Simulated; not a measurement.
# Bi_Sn in SnO2 (P4_2/mnm), charge +1, part 2 of 2

One charge state (+1) of a substitutional impurity in SnO2 (P4_2/mnm), run in a cell of 72 host atoms with 1 Sn taken out and 1 Bi put in.

Plane-wave PAW DFT, r2SCAN; relaxation and single points of a defect supercell at fixed charge in a uniform background.

So far: The structure; Geometry, r2SCAN.

## (3) Single point

Level of this step: plane-wave PAW DFT, r2SCAN; single point of a charged defect supercell on the structure relaxed with r2SCAN; PAW set soft_1.

Defect states can disperse in a cell of this size, so the energy is taken again at a 2×2×2 shifted mesh, on the relaxed structure. This run also reports how far each state near the gap is spread, and the spin density at the nuclei.

The sampling is now a 2×2×2 shifted mesh.

File qp1_M2.point/input.yaml:

```yaml
crystal:
  checkpoint: "../qp1_M2.relax.run"
  host: checkpoint
total_charge: 1
basis:
  ecutwfc: 500
  xc_grid: 2
hamiltonian:
  xc: r2scan
  pseudopotentials: { kind: paw, paw: { folder: soft_1 } }
kpoints:
  mp_grid: { grid: [2, 2, 2], shift: [0.5, 0.5, 0.5] }
magnetization:
  spin_polarized: true
  initial_magnetization: 2
  spin_locking: { lock_magnetization: hard }
scf:
  occupations: { method: fermi_dirac, width: 0.01 }
  max_iter: 80
output:
  forces: true
  eigenvalues: true
  charged_corrections:
    epsilon: [4.6, 4.6, 4.91]
    static_epsilon: [13.48, 13.48, 10.42]
    defect_position: [0.5, 0.5, 0.666667]
  eigenstates: { localisation: true }
  populations: true
  efg: {}
checkpoint:
  read: "../qp1_M2.relax.run"
  write: "../qp1_M2.point.run"
  compress: false
  write_wavefunctions: false
  write_every: 100000
```

Started as:

```sh
$ dft run input.yaml --threads 4 --pin off --max-ram 15073MiB --backend cpu --events-out ev --progress --plain --runs-dir out
```

Numbers of over 12 decimals in the logs are rounded to 6 here.

The log of the run:

```text
[...]
crystal.checkpoint: the structure is that of <dir>, a `relax` run, at its step 5: its result, under r2scan at a charge of 1 e; 72 atoms read, 0 with a starting moment; crystal.structure_sha256 for this input is
Sn, Bi: output.efg is read without spin–orbit coupling, which moves field gradients at and beside such atoms by some per cent and up to a factor of two; PAW files take it under magnetization.noncollinear and magnetization.spin_orbit
[...]
Crystal: 72 atoms, lattice volume = 869.415 Å³
Basis set: ecut = 500 eV, 22119 PW (Γ), exchange–correlation on 144×144×144 points (8 copies of the dense FFT grid, shifted against one another)
Bands: 385, of which v1, the nominal top of the filled ones, is band 312 counted from 1 (311 counted from 0)
Symmetry: 1 space group operations
[...]
k-points: 4 of 8 (time reversal used)
[...]
Stability of the state it starts from, as read at its close in the collinear treatment: not read, because the mixer in use, unlike msr1, does not test its closes by its own steps (another_mixer); its run was given moments
Starting moments: Σ|m| = 2 μB on 72 of 72 sites; this step starts from the density that it was given
[...]
SCF iter   8: F=-178610.962906 eV  HF=-178610.962906 eV  |F-HF|=1.18e-8  |Δ(HF+E_count)|=   1.55e-7  Δρ=8.84e-7 (↑8.84e-7 ↓8.23e-7)  dr2=1.49e-8  dr2_τ=3.05e-10  dr2_m=2.93e-10  M=2.000 μB ∫|m|=2.229 μB  ethr=1.60e-11  ⟨swp⟩=7.6  Hψ=10078  notcnv=0
SCF 1 converged in 8 iterations: F = -178610.962906 eV  dr2 = 1.49e-8
[...]
this state was not tested for a lower state beside it, because the mixer in use, unlike msr1, does not test its closes by its own steps (another_mixer; see scf.mixing.algorithm and scf.lower_state_search)
SCF converged after 8 iterations
Magnetization: 2.0000 μB (313.0000 up, 311.0000 down)
Absolute magnetization: 2.2239 μB (∫|ρ↑−ρ↓|, with the PAW one-centre terms)
[...]
Per-site moments (μB) at R_I (Å): [(-0.00040737, 0.848157), (-0.000419612, 0.844719), (0.028238, 0.848157), [... 69 left out ...]
Free energy (F): -178610.962906 eV
[...]
Internal energy: -178610.962906 eV  (E = F + TS)
E sigma→0 (E₀):  -178610.962906 eV
Entropy (-TS):   -0.000000 eV (-0.000 meV/atom)
Fermi energy:    9.626321 (↑ 11.258401, ↓ 8.720647) eV
[...]
--- Forces (eV/Å), atoms counted from 1 ---
  atom   1  Sn    -0.00060934    -0.00396149    -0.00299213
  atom   2  Sn    -0.00474016    -0.00136056     0.00542051
  [... 15 atoms left out ...]
  atom  18  O     -0.00543521     0.00221219     0.00170258
  [... 9 atoms left out ...]
  atom  28  O     -0.01243914     0.00586381    -0.00962410
  [... 5 atoms left out ...]
  atom  34  O     -0.00824697     0.01555696     0.00919485
  [... 10 atoms left out ...]
  atom  45  O      0.00365473    -0.01595337    -0.00361122
  [... 5 atoms left out ...]
  atom  51  O      0.01311443     0.00007722     0.00379243
  [... 1 atom left out ...]
  atom  53  O     -0.00725971    -0.00164869     0.00021569
  [... 2 atoms left out ...]
  atom  56  Sn     0.00679597     0.00042987    -0.01710809
  [... 5 atoms left out ...]
  atom  62  Sn    -0.00002273    -0.00753464     0.01280616
  [... 5 atoms left out ...]
  atom  68  Bi     0.00403820     0.00195449     0.00021595
  [... 2 atoms left out ...]
  atom  71  O      0.00015813    -0.00823164     0.00367336
  [... 1 atom left out ...]
  max |Σ_I F_I| component: 1.48e-3 eV/Å
--- PAW observables at the nuclei: V_zz in 10²¹ V/m², potentials from the cell's mean, atoms counted from 1 ---
  [... 34 lines on atoms farther from the defect left out ...]
  atom  18  O  V_zz =    -9.822480   η = 0.0926   by run symmetry: allowed
            electrostatic potential = -627.125409 V   contact ρ = 2156.576021 e/Å³   contact ρ_s (e/Å³): all electrons +0.931784, valence +1.092249
  [... 18 lines on atoms farther from the defect left out ...]
  atom  28  O  V_zz =    -9.832048   η = 0.1686   by run symmetry: allowed
[...]
atom  34  O  V_zz =    -9.831660   η = 0.1676   by run symmetry: allowed
[...]
atom  45  O  V_zz =    -9.819972   η = 0.1673   by run symmetry: allowed
[...]
atom  51  O  V_zz =    -9.817373   η = 0.1671   by run symmetry: allowed
[...]
atom  53  O  V_zz =    -9.558983   η = 0.1078   by run symmetry: allowed
[...]
atom  56  Sn V_zz =    -4.091351   η = 0.2265   by run symmetry: allowed
[...]
atom  62  Sn V_zz =    -4.100248   η = 0.2157   by run symmetry: allowed
[...]
atom  68  Bi V_zz =   +13.511384   η = 0.5223   by run symmetry: allowed
[...]
atom  71  O  V_zz =    -9.821290   η = 0.0926   by run symmetry: allowed
[...]
F Makov-Payne    = n/a  (the rows are of the electrons' constant alone; dft place-levels tells what screens the charge)
[...]
--- Band table (eV; the first three rows and the last of 8) ---
[...]
[... further k-points left out ...]
--- Löwdin populations: 72 sites ---
  site symbol       q [e]    m [muB]
     0     Sn     12.1310    -0.0029
     1     Sn     12.1242    -0.0026
  [... 15 atoms left out ...]
    17      O      6.8412     0.1087
  [... 9 atoms left out ...]
    27      O      6.8328     0.1291
  [... 5 atoms left out ...]
    33      O      6.8327     0.1294
  [... 10 atoms left out ...]
    44      O      6.8323     0.1308
  [... 5 atoms left out ...]
    50      O      6.8323     0.1309
  [... 1 atom left out ...]
    52      O      6.8527     0.0204
  [... 2 atoms left out ...]
    55     Sn     12.1313    -0.0030
  [... 5 atoms left out ...]
    61     Sn     12.1312    -0.0030
  [... 5 atoms left out ...]
    67     Bi     13.0975     0.2222
  [... 2 atoms left out ...]
    70      O      6.8412     0.1090
  [... 1 atom left out ...]
  spilling = 0.005006 (of n_electrons = 624.000000)
```

Wall time 6.3 min (4 threads of Arm Neoverse V1, shared host); peak memory 8.1 GiB.

The column dr2 measures how far the density is from self-consistency, as an energy; F and HF (Harris–Foulkes) agree once it is small.

Under r2SCAN at a 2×2×2 shifted mesh the largest force component on this structure is 0.02 eV/Å.

States next to the filling edge at the first k-point, on the run's own zero (eigenstates.tsv). The participation number counts the atoms that a state is spread over, of 72; bands count from 0.

```tsv
spin	band	energy (eV)	occupation	participation	largest share on	share
down	305	8.416	1.00	33.9	O21	0.06
down	306	8.449	1.00	31.9	O28	0.05
down	307	8.451	1.00	36.5	O41	0.05
down	308	8.517	1.00	31.0	O59	0.07
down	309	8.550	1.00	31.6	O41	0.05
down	310	8.558	1.00	45.4	O65	0.03
down	311	8.879	0.00	47.5	O57	0.03
down	312	10.879	0.00	11.3	Bi68	0.20
down	313	12.224	0.00	64.3	Bi68	0.04
down	314	13.474	0.00	47.2	Sn32	0.04
down	315	13.631	0.00	56.0	Sn13	0.04
up	307	8.344	1.00	38.1	O53	0.04
up	308	8.416	1.00	31.8	O59	0.07
up	309	8.440	1.00	33.4	O48	0.05
up	310	8.449	1.00	42.4	O65	0.04
up	311	8.763	1.00	47.9	O57	0.03
up	312	10.374	1.00	9.9	Bi68	0.22
up	313	12.138	0.00	68.4	Bi68	0.02
up	314	13.440	0.00	47.3	Sn32	0.04
up	315	13.592	0.00	55.0	Sn13	0.04
up	316	13.813	0.00	51.3	Sn7	0.04
up	317	14.198	0.00	57.5	Sn43	0.03
```

Under r2SCAN at the first k-point of a 2×2×2 shifted mesh, the highest filled state is spin up, spread over 10 of 72 atoms, and the lowest empty one, 1.49 eV below it, is spin down, spread over 48 of 72 atoms.

Valence electrons by atom (Löwdin), nearest atoms first, with the excess over far atoms of the same element, which can also hold differences between inequivalent host sites (the log counts sites from 0):

```tsv
atom	distance from the centre (Å)	electrons	excess
Bi68	0.01	13.097	-
O18	2.16	6.841	-0.009
O71	2.17	6.841	-0.009
O28	2.18	6.833	-0.018
O45	2.18	6.832	-0.018
O34	2.19	6.833	-0.018
O51	2.19	6.832	-0.018
Sn62	3.23	12.131	0.001
```

The largest moments in the atoms' spheres: Bi68 0.13, O51 0.12, O45 0.12, O34 0.12, O28 0.12, O71 0.11 μB.

Contact couplings A = (2/3) μ0 ge μB gN μN ρs / (2S h), for each element's most abundant magnetic isotope:

```tsv
atom	isotope	distance from the centre (Å)	contact spin density (e/Å³)	A (MHz)
Bi68	209Bi	0.01	279	15094.9
Sn56	119Sn	3.24	0.705	-87.5
Sn62	119Sn	3.23	0.704	-87.5
Sn61	119Sn	3.77	0.597	-74.1
Sn13	119Sn	3.77	0.596	-74.0
Sn7	119Sn	3.77	0.595	-74.0
Sn67	119Sn	3.78	0.593	-73.6
Sn14	119Sn	6.72	0.513	-63.7
Sn25	119Sn	3.76	0.421	-52.3
Sn31	119Sn	3.76	0.421	-52.2
```

From the caveats of place-levels on the r2SCAN run of this state at a 2×2×2 shifted mesh, each cut to its opening words:

- charge +1 (2 μB): it parts from the run at its places by a charge that spreads by about 4.4 Å along one vector (1.6 Å or more is wide), by its potential at epsilon [4.6, 4.6, [...]
- charge +1 (2 μB): its moments are held at its close (magnetization.spin_locking), by a field of 0.747 eV a Bohr magneton, and its energy and levels are of the state that this [...]
- charge +1 (2 μB): flagged: stability check not made

## (4) What came out

```json
{
  "charge": "+1",
  "total moment": "2.00 μB, locked in the input",
  "energy over the lowest state of this charge, uncorrected": "1.85 eV",
  "energy gained in the first finished relaxation of this state as set up": "2.48 eV, from the randomly displaced start",
  "largest displacement from the ideal sites": "0.13 Å",
  "neighbours of Bi68": "O 2.16, O 2.16, O 2.19, O 2.19, O 2.19, O 2.19 Å",
  "correction by place-levels, image charge and alignment (r2SCAN)": "0.18 eV",
  "move of Bi68 off its site": "0.00 Å",
  "highest filled state at the first k-point": "spin up, spread over 10 of 72 atoms",
  "lowest empty state at the first k-point": "1.49 eV below it, spin down, spread over 48 of 72 atoms",
  "largest moment in an atom's sphere": "0.13 μB on Bi68; 4 others come within a tenth of that",
  "largest contact hyperfine coupling": "15095 MHz (209Bi, Bi68)"
}
```

In words: At charge +1 the cell relaxes by 2.48 eV from its start (a figure that depends in part on that start) in its first finished relaxation; after the last one (r2SCAN) atoms stand up to 0.13 Å from the ideal sites; at the first k-point the highest filled state is spread over 10 of 72 atoms and the lowest empty one lies 1.49 eV below it. place-levels (r2SCAN) holds charge +1 at 0 μB (lowest) and 2 μB (1.78 eV over the lowest), and puts (+1/0) at 1.54 eV above the valence top, with a gap of 1.80 eV. Another run of this charge, with another spin or start, lies 1.85 eV lower under r2SCAN at a 2×2×2 shifted mesh, so this is not the ground state. The energy fell by 2.483 eV from the randomly displaced start; against the sites as typed, O51 ends farthest off, by 0.13 Å, once the mean shift is taken out. Keep in mind: r2SCAN makes the gap too small and tends to spread out bound carriers; spin–orbit coupling, which can matter with heavy atoms, is left out.

[Logs are printed without paths, hosts, clocks, repeated set-up lines and the standing remarks that a program may print on its own settings, such as how far it seeks lower states.]

[Hosts, paths, dates, database ids (printed as entryN), source tags and the programs' standing remarks are cut or masked in the printed files.]

[A defect's name tells the site on which it was built; relaxed atoms can leave that site.]

[For some hosts the program warned that the k-mesh of the response run may be too coarse for force constants and the static dielectric constant; such warnings are not shown here.]
